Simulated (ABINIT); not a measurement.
# KBr (Pm-3m): a self-consistent loop beyond G0W0, cycle by cycle

Aim: iterate the self-energy on KBr (Pm-3m) and follow the gap from cycle to cycle.

Method: LDA and many-body steps on it, plane waves, in ABINIT 10.8.3.

**1. Starting point**

Symmetry: Pm-3m, No. 221, cubic system. Conventional cell: a = 4.043 Å, b = 4.043 Å, c = 4.043 Å, α = 90.00°, β = 90.00°, γ = 90.00°. Nearest to K lie 8 Br at 3.50 Å. Nearest to Br lie 8 K at 3.50 Å. Farther neighbours and most contacts between anions are not listed.

The cell and positions are those that the Materials Project relaxed with its own functionals (PBE, PBE+U or r2SCAN), kept fixed. This is not the form that KBr usually takes at ambient conditions.

**2. Empty states on the mesh, 2×2×2 mesh, 55 bands**

This step: ABINIT 10.8.3; DFT, LDA, plane waves, norm-conserving pseudopotentials.

The sums over transitions need many empty states on a uniform mesh; this step solves for them.

Input file run.abi:

```
acell 3*1.0 Angstrom
rprim 
  4.043499000000 0.000000000000 0.000000000000
  0.000000000000 4.043499000000 0.000000000000
  0.000000000000 0.000000000000 4.043499000000
ntypat 2
znucl 19 35
natom 2
typat 1 2
xred 
  0.000000000000 0.000000000000 0.000000000000
  0.500000000000 0.500000000000 0.500000000000
pp_dirpath "pseudos"
pseudos "K.upf, Br.upf"
ecut 32
ngkpt 2 2 2
nshiftk 1
shiftk 0 0 0
kptopt 1
chksymbreak 0
iscf -2
irdden 1
istwfk *1
nband 55
nbdbuf 4
tolwfr 1e-09
nstep 60
prtvol 0
indata_prefix "in"
outdata_prefix "out"
tmpdata_prefix "tmp"
```

On the command line:

```console
$ OMP_NUM_THREADS=1 mpirun -n 4 abinit run.abi > log
```

Numbers of over 12 decimals in the logs are rounded to 6 here.

The log of the run:

```text
.Version 10.8.3 of ABINIT. v10.8.2 released Aug 2026.

 Symmetries : space group Pm -3 m (#221); Bravais cP (primitive cubic)
[... echo of the input left out ...]
== DATASET  1 ==================================================================
-   mpi_nproc: 4, omp_nthreads: 1 (-1 if OMP is not activated)

--- !DatasetInfo
iteration_state: {dtset: 1, }
dimensions: {natom: 2, nkpt: 4, mband: 55, nsppol: 1, nspinor: 1, nspden: 1, mpw: 3900, }
cutoff_energies: {ecut:  32.0, pawecutdg:  -1.0, }
[...]
1.10569    1.10569    1.10569    1.11747    1.11747    1.19457    1.19457    1.19457
   1.19610    1.40974    1.42375    1.42375    1.42375    1.42847    1.42847    1.42847
   1.46362    1.46362    1.46362    1.53376    1.53376    1.53376    1.60778
 prteigrs : prtvol=0 or 1, do not print more k-points.

== END DATASET(S) ==============================================================
================================================================================

 -outvars: echo values of variables after computation  --------
            nband          55
             nkpt           4
          spgroup         221
 [... the other variables as echoed above ...]

 Calculation completed.
```

Wall time 12 s (4 MPI ranks of Arm Neoverse V1, shared host); peak memory 0.26 GiB; 50 s of CPU time.

This step gave:

```yaml
gap: 3.473 eV
k_of_the_valence_top: 0.5, 0.5, 0
k_of_the_conduction_bottom: 0, 0, 0
least_direct_gap: 3.741 eV
k_points_computed: 4
lowest_point_of_the_top_converged_band_above_the_valence_top: 37.99 eV
```

On this mesh the gap is 3.473 eV.

The density comes from a self-consistent run that is not shown.

**3. Screening, 2×2×2 mesh, 51 bands, screening to 106.1 eV**

The RPA dielectric matrix is built and inverted for each q.

This step: RPA screening on LDA, plane waves, norm-conserving pseudopotentials.

run.abi: that of step 2 with these lines changed.

```diff
@@ -20,10 +20,11 @@
 chksymbreak 0
-iscf -2
-irdden 1
 istwfk *1
-nband 55
-nbdbuf 4
-tolwfr 1e-09
-nstep 60
-prtvol 0
+occopt 1
+irdwfk 1
+optdriver 3
+nband 51
+ecuteps 3.9
+inclvkb 2
+awtr 1
+symchi 1
 indata_prefix "in"
```

The log of the run:

```text
.Version 10.8.3 of ABINIT. v10.8.2 released Aug 2026.

 Symmetries : space group Pm -3 m (#221); Bravais cP (primitive cubic)
[... echo of the input left out ...]
== DATASET  1 ==================================================================
-   mpi_nproc: 4, omp_nthreads: 1 (-1 if OMP is not activated)

--- !DatasetInfo
iteration_state: {dtset: 1, }
dimensions: {natom: 2, nkpt: 4, mband: 51, nsppol: 1, nspinor: 1, nspden: 1, mpw: 3900, }
cutoff_energies: {ecut:  32.0, pawecutdg:  -1.0, }
electrons: {nelect:   1.60000000E+01, charge:   0.00000000E+00, occopt:   1.00000000E+00, tsmear:   1.00000000E-02, }

 SCREENING: Calculation of the susceptibility and dielectric matrices

 Based on a program developped by R.W. Godby, V. Olevano, G. Onida, and L. Reining.
 Incorporated in ABINIT by V. Olevano, G.-M. Rignanese, and M. Torrent.
.Using double precision arithmetic ; gwpc =  8

[... cell and pseudopotentials left out ...]
--------------------------------------------------------------------------------

 ==== K-mesh for the wavefunctions ====
 Number of points in the irreducible wedge :     4
[... list of points left out ...]
 Together with 48 symmetry operations and time-reversal symmetry
 yields     8 points in the full Brillouin Zone.

 ==== Q-mesh for the screening function ====
 Number of points in the irreducible wedge :     4
[... list of points left out ...]
 Together with 48 symmetry operations and time-reversal symmetry
 yields     8 points in the full Brillouin Zone.

 setmesh: FFT mesh size selected  =    27x   27x   27
          total number of points  =        19683

 vcoul_init : cutoff-mode = AUXILIARY_FUNCTION
 q-points for optical limit:   1
     1)      0.000010    0.000020    0.000030

- screening: taking advantage of time-reversal symmetry
- Maximum band index for partially occupied states nbvw = 8
- Remaining bands to be divided among processors   nbcw = 43
- Number of bands treated by each node ~10

 Number of electrons calculated from density =   16.0000; Expected =   16.0000
 average of density, n =  0.035863
 r_s =    1.8811
 omega_plasma =   18.2676 [eV]

 calculating chi0 at frequencies [eV] :
  1    0.000000E+00    0.000000E+00
  2    0.000000E+00    1.826759E+01

--------------------------------------------------------------------------------
  q-point number  1        q = ( 0.000000, 0.000000, 0.000000) [r.l.u.]
--------------------------------------------------------------------------------
[... chi0 elements left out ...]
 For q-point:  0.000010 0.000020 0.000030
  dielectric constant =   3.7633
  dielectric constant without local fields =   4.4189

  Average fulfillment of the sum rule on Im[epsilon] for q-point    1 :     59.99  [%]
[... wings left out ...]
  q-point number  2        q = ( 0.500000, 0.000000, 0.000000) [r.l.u.]
--------------------------------------------------------------------------------
[... chi0 elements left out ...]
  Average fulfillment of the sum rule on Im[epsilon] for q-point    2 :     70.48  [%]

 [... 2 further q-points ...]
```

Wall time 3.3 s (4 MPI ranks); peak memory 0.42 GiB.

Numbers from this step:

```yaml
eps_infinity_with_local_fields_on_this_mesh_along_the_program_s_q_direction: 3.763
the_same_without_local_fields: 4.419
plasma_frequency: 18.27 eV
plane_waves_in_the_screening_matrix: 171
```

Local fields lower ε∞ by 15 %. On a Γ-centred mesh this coarse the value itself is usually too large, while a short band sum pulls it down.

**4. G0W0**

The self-energy is evaluated for the states that the input lists, and the levels follow from it, in one-shot runs by the linearised quasiparticle equation.

This step: G0W0 on LDA, plane waves, norm-conserving pseudopotentials.

run.abi: that of step 3 with these lines changed.

```diff
@@ -23,8 +23,17 @@
 irdwfk 1
-optdriver 3
+optdriver 4
 nband 51
+gwcalctyp 0
+ecutsigx 32
+symsigma 1
+nkptgw 2
+kptgw 
+  0.5000000000 0.5000000000 0.0000000000
+  0.0000000000 0.0000000000 0.0000000000
+bdgw 
+  6 10
+  6 11
 ecuteps 3.9
-inclvkb 2
-awtr 1
-symchi 1
+irdscr 1
+ppmodel 1
 indata_prefix "in"
```

The log of the run:

```text
.Version 10.8.3 of ABINIT. v10.8.2 released Aug 2026.

 Symmetries : space group Pm -3 m (#221); Bravais cP (primitive cubic)
[... echo of the input left out ...]
== DATASET  1 ==================================================================
-   mpi_nproc: 4, omp_nthreads: 1 (-1 if OMP is not activated)

--- !DatasetInfo
iteration_state: {dtset: 1, }
dimensions: {natom: 2, nkpt: 4, mband: 51, nsppol: 1, nspinor: 1, nspden: 1, mpw: 3900, }
cutoff_energies: {ecut:  32.0, pawecutdg:  -1.0, }
electrons: {nelect:   1.60000000E+01, charge:   0.00000000E+00, occopt:   1.00000000E+00, tsmear:   1.00000000E-02, }

 SIGMA: Calculation of the GW corrections

 Based on a program developped by R.W. Godby, V. Olevano, G. Onida, and L. Reining.
 Incorporated in ABINIT by V. Olevano, G.-M. Rignanese, and M. Torrent.
.Using double precision arithmetic ; gwpc =  8

[... cell and pseudopotentials left out ...]
--------------------------------------------------------------------------------

 ==== K-mesh for the wavefunctions ====
 Number of points in the irreducible wedge :     4
[... list of points left out ...]
 Together with 48 symmetry operations and time-reversal symmetry
 yields     8 points in the full Brillouin Zone.

 ==== Q-mesh for screening function ====
 Number of points in the irreducible wedge :     4
[... list of points left out ...]
 Together with 48 symmetry operations and time-reversal symmetry
 yields     8 points in the full Brillouin Zone.

 vcoul_init : cutoff-mode = AUXILIARY_FUNCTION
 q-points for optical limit:   1
     1)      0.000010    0.000020    0.000030
 setmesh: FFT mesh size selected  =    40x   40x   40
          total number of points  =        64000

 Number of electrons calculated from density =   16.0000; Expected =   16.0000
 average of density, n =  0.035863
 r_s =    1.8811
 omega_plasma =   18.2676 [eV]

 === KS Band Gaps ===
  >>>> For spin  1
   Minimum direct gap =   3.7415 [eV], located at k-point      :   0.0000  0.0000  0.0000
   Fundamental gap    =   3.4734 [eV], Top of valence bands at :   0.5000  0.5000  0.0000
                                       Bottom of conduction at :   0.0000  0.0000  0.0000
 SIGMA fundamental parameters:
 PLASMON POLE MODEL  1
 number of plane-waves for SigmaX                 3887
 number of plane-waves for SigmaC and W            171
 number of plane-waves for wavefunctions          3887
 number of bands                                    51
 number of independent spin polarizations            1
 number of spinorial components                      1
 number of k-points in IBZ                           4
 number of q-points in IBZ                           4
 number of symmetry operations                      48
 number of k-points in BZ                            8
 number of q-points in BZ                            8
 number of frequencies for dSigma/dE                 9
 frequency step for dSigma/dE [eV]                0.25
 number of omega for Sigma on real axis              0
 max omega for Sigma on real axis  [eV]           0.00
 zcut for avoiding poles [eV]                     0.10

 EPSILON^-1 parameters (SCR file):
 dimension of the eps^-1 matrix on file            171
 dimension of the eps^-1 matrix used               171
 number of plane-waves for wavefunctions          3887
 number of bands                                    51
 number of q-points in IBZ                           4
 number of frequencies                               2
 number of real frequencies                          1
 number of imag frequencies                          1

 matrix elements of self-energy operator (all in [eV])

 Perturbative Calculation

--- !SelfEnergy_ee
iteration_state: {dtset: 1, }
kpoint     : [   0.500,    0.500,    0.000, ]
spin       : 1
KS_gap     :    4.912
QP_gap     :    7.296
Delta_QP_KS:    2.384
data: !SigmaeeData |
     Band     E0 <VxcDFT>   SigX SigC(E0)      Z dSigC/dE  Sig(E)    E-E0       E
        6  -0.485 -11.786 -15.596   2.382   0.803  -0.245 -12.933  -1.147  -1.632
        7  -0.485 -11.786 -15.596   2.382   0.803  -0.245 -12.933  -1.147  -1.632
        8   0.934 -12.877 -16.623   2.484   0.806  -0.240 -13.894  -1.017  -0.083
        9   5.846  -7.855  -3.158  -3.081   0.846  -0.183  -6.488   1.367   7.213
       10   7.173  -9.021  -3.831  -3.090   0.843  -0.186  -7.250   1.771   8.944

--- !SelfEnergy_ee
iteration_state: {dtset: 1, }
kpoint     : [   0.000,    0.000,    0.000, ]
spin       : 1
KS_gap     :    3.741
QP_gap     :    6.039
Delta_QP_KS:    2.298
data: !SigmaeeData |
     Band     E0 <VxcDFT>   SigX SigC(E0)      Z dSigC/dE  Sig(E)    E-E0       E
        6   0.666 -12.659 -16.413   2.455   0.806  -0.241 -13.706  -1.047  -0.381
        7   0.666 -12.659 -16.413   2.455   0.806  -0.241 -13.706  -1.047  -0.381
        8   0.666 -12.659 -16.413   2.455   0.806  -0.241 -13.706  -1.047  -0.381
        9   4.407  -7.880  -3.262  -3.138   0.845  -0.184  -6.630   1.251   5.658
       10   6.528  -8.328  -3.363  -3.058   0.845  -0.183  -6.716   1.612   8.140
       11   6.528  -8.328  -3.363  -3.058   0.845  -0.183  -6.716   1.612   8.140

== END DATASET(S) ==============================================================
================================================================================

 -outvars: echo values of variables after computation  --------
           etotal      0.0000000000E+00
            nband          51
             nkpt           4
          spgroup         221
 [... the other variables as echoed above ...]

 Calculation completed.
```

Run time: 3.6 s. Hardware: 4 MPI ranks; peak memory 0.47 GiB; 14 s of CPU time.

This step gave:

- G0W0 gap on the points computed: 5.741 eV
- starting gap on the mesh: 3.473 eV
- k of the valence top: 0.5, 0.5, 0
- k of the conduction bottom: 0, 0, 0
- Z at the valence top: 0.806
- Z at the conduction bottom: 0.845
- least direct G0W0 gap on the computed points: 6.039 eV

The gap on the mesh goes from 3.47 eV to 5.74 eV, a correction of +2.27 eV.

**5. evGW0, cycle 1**

This step: evGW0 on LDA, plane waves, norm-conserving pseudopotentials.

run.abi: that of step 4 with these lines changed.

```diff
@@ -25,12 +25,16 @@
 nband 51
-gwcalctyp 0
+gwcalctyp 10
 ecutsigx 32
 symsigma 1
-nkptgw 2
+nkptgw 4
 kptgw 
+  0.0000000000 0.0000000000 0.0000000000
+  0.5000000000 0.0000000000 0.0000000000
   0.5000000000 0.5000000000 0.0000000000
-  0.0000000000 0.0000000000 0.0000000000
+  0.5000000000 0.5000000000 0.5000000000
 bdgw 
-  6 10
-  6 11
+  1 14
+  1 14
+  1 14
+  1 14
 ecuteps 3.9
```

The log of the run:

```text
.Version 10.8.3 of ABINIT. v10.8.2 released Aug 2026.

 Symmetries : space group Pm -3 m (#221); Bravais cP (primitive cubic)
[... echo of the input left out ...]
== DATASET  1 ==================================================================
-   mpi_nproc: 4, omp_nthreads: 1 (-1 if OMP is not activated)

--- !DatasetInfo
iteration_state: {dtset: 1, }
dimensions: {natom: 2, nkpt: 4, mband: 51, nsppol: 1, nspinor: 1, nspden: 1, mpw: 3900, }
cutoff_energies: {ecut:  32.0, pawecutdg:  -1.0, }
electrons: {nelect:   1.60000000E+01, charge:   0.00000000E+00, occopt:   1.00000000E+00, tsmear:   1.00000000E-02, }

 SIGMA: Calculation of the GW corrections

 Based on a program developped by R.W. Godby, V. Olevano, G. Onida, and L. Reining.
 Incorporated in ABINIT by V. Olevano, G.-M. Rignanese, and M. Torrent.
.Using double precision arithmetic ; gwpc =  8

[... cell and pseudopotentials left out ...]
--------------------------------------------------------------------------------

 ==== K-mesh for the wavefunctions ====
 Number of points in the irreducible wedge :     4
[... list of points left out ...]
 Together with 48 symmetry operations and time-reversal symmetry
 yields     8 points in the full Brillouin Zone.

 ==== Q-mesh for screening function ====
 Number of points in the irreducible wedge :     4
[... list of points left out ...]
 Together with 48 symmetry operations and time-reversal symmetry
 yields     8 points in the full Brillouin Zone.

 vcoul_init : cutoff-mode = AUXILIARY_FUNCTION
 q-points for optical limit:   1
     1)      0.000010    0.000020    0.000030
 setmesh: FFT mesh size selected  =    40x   40x   40
          total number of points  =        64000

 Number of electrons calculated from density =   16.0000; Expected =   16.0000
[...]
kpoint     : [   0.500,    0.500,    0.000, ]
spin       : 1
KS_gap     :    4.912
QP_gap     :    7.296
Delta_QP_KS:    2.384
data: !SigmaeeData |
     Band     E_DFT   <VxcDFT>   E(N-1)  <Hhartree>   SigX  SigC[E(N-1)]    Z     dSigC/dE  Sig[E(N)]  DeltaE  E(N)_pert E(N)_diago
[...]
--- !SelfEnergy_ee
iteration_state: {dtset: 1, }
kpoint     : [   0.500,    0.500,    0.500, ]
spin       : 1
KS_gap     :    8.570
QP_gap     :   10.947
Delta_QP_KS:    2.377
data: !SigmaeeData |
     Band     E_DFT   <VxcDFT>   E(N-1)  <Hhartree>   SigX  SigC[E(N-1)]    Z     dSigC/dE  Sig[E(N)]  DeltaE  E(N)_pert E(N)_diago
[...]
13    10.104   -12.271    10.104    22.374    -5.981    -3.222     0.829    -0.206    -9.727     2.543    12.647    13.171
       14    10.104   -12.271    10.104    22.374    -5.981    -3.222     0.829    -0.206    -9.727     2.543    12.647    13.171

 New Fermi energy :        1.021668E-01 Ha ,    2.780102E+00 eV
 New Exchange energy :    -6.385856E+00 Ha ,   -1.737680E+02 eV

 === QP Band Gaps ===
  >>>> For spin  1
   Minimum direct gap =   6.5209 [eV], located at k-point      :   0.0000  0.0000  0.0000
   Fundamental gap    =   6.2154 [eV], Top of valence bands at :   0.5000  0.5000  0.0000
                                       Bottom of conduction at :   0.0000  0.0000  0.0000

 writing QP data on file : out_QPS

 Convergence of QP corrections
 >>>>> For spin  1 <<<<<
.  kptgw no:  1; Maximum DeltaE = (   2.847  -0.000) for band index: 13
.  kptgw no:  2; Maximum DeltaE = (   2.749   0.000) for band index: 13
.  kptgw no:  3; Maximum DeltaE = (  -2.623   0.011) for band index:  4
.  kptgw no:  4; Maximum DeltaE = (   1.225   2.506) for band index:  2

== END DATASET(S) ==============================================================
================================================================================

 -outvars: echo values of variables after computation  --------
           etotal      0.0000000000E+00
            nband          51
             nkpt           4
          spgroup         221
 [... the other variables as echoed above ...]

 Calculation completed.
```

Elapsed: 9.1 s, on 4 MPI ranks; peak memory 0.72 GiB; 36 s of CPU time.

Numbers from this step:

| Item | Value |
| --- | --- |
| quasiparticle gap on the mesh | 6.216 eV |
| gap of the density functional on the mesh | 3.473 eV |
| k of the valence top | 0.5, 0.5, 0 |
| k of the conduction bottom | 0, 0, 0 |
| Z at the valence top | 0.806 |
| Z at the conduction bottom | 0.845 |
| least direct quasiparticle gap on the computed points | 6.521 eV |

Against G0W0 in ABINIT (2×2×2 mesh, 51 bands, screening to 106.1 eV, Godby-Needs plasmon pole), the gap moves by +0.475 eV. This first cycle still uses the starting levels; it takes the full correction, at all points of the mesh, and its linearised value is 5.741 eV.

**6. evGW0, cycle 2**

The corrected levels of the last cycle go back in.

run.abi: that of step 5 with these lines changed.

```diff
@@ -42,2 +42,3 @@
 ppmodel 1
+irdqps 1
 indata_prefix "in"
```

The log of the run:

```text
.Version 10.8.3 of ABINIT. v10.8.2 released Aug 2026.

 Symmetries : space group Pm -3 m (#221); Bravais cP (primitive cubic)
[... echo of the input left out ...]
== DATASET  1 ==================================================================
-   mpi_nproc: 4, omp_nthreads: 1 (-1 if OMP is not activated)

--- !DatasetInfo
iteration_state: {dtset: 1, }
dimensions: {natom: 2, nkpt: 4, mband: 51, nsppol: 1, nspinor: 1, nspden: 1, mpw: 3900, }
cutoff_energies: {ecut:  32.0, pawecutdg:  -1.0, }
[...]
.  kptgw no:  2; Maximum DeltaE = (  -5.425  -0.048) for band index:  1
.  kptgw no:  3; Maximum DeltaE = (  -5.277  -0.033) for band index:  1
.  kptgw no:  4; Maximum DeltaE = (  -6.912  -0.046) for band index:  1

== END DATASET(S) ==============================================================
================================================================================

 -outvars: echo values of variables after computation  --------
           etotal      0.0000000000E+00
            nband          51
             nkpt           4
          spgroup         221
 [... the other variables as echoed above ...]

 Calculation completed.
```

Wall time 9.1 s (4 MPI ranks); peak memory 0.68 GiB; 36 s of CPU time.

This step gave:

- quasiparticle gap on the mesh: 6.083 eV
- gap of the density functional on the mesh: 3.473 eV
- k of the valence top: 0.5, 0.5, 0
- k of the conduction bottom: 0, 0, 0
- least direct quasiparticle gap on the computed points: 6.385 eV

Against the cycle before, the gap moves by −0.133 eV.

(Continued in part 2 of 3.)

[Paths, hosts, dates, memory and timing lines, banners, echoed tables and standing remarks are left out of the program output.]

[Logs are printed without paths, hosts, clocks, repeated set-up lines and the standing remarks that a program may print on its own settings, such as how far it seeks lower states.]

[Runs of the session that timed out or met a known fault of the program may be left out.]

[Hosts, paths, dates, database ids (printed as entryN), source tags and the programs' standing remarks are cut or masked in the printed files.]

[G0W0 gaps are taken among the corrected bands and points alone; a level outside them can change the order at an edge.]

[Where the unnamed code stands beside ABINIT at settings called matched, ABINIT's density can come from a denser mesh and the files from another edition; pairs whose starting gaps differed by over 0.03 eV were left out, so agreement reads better than it is.]
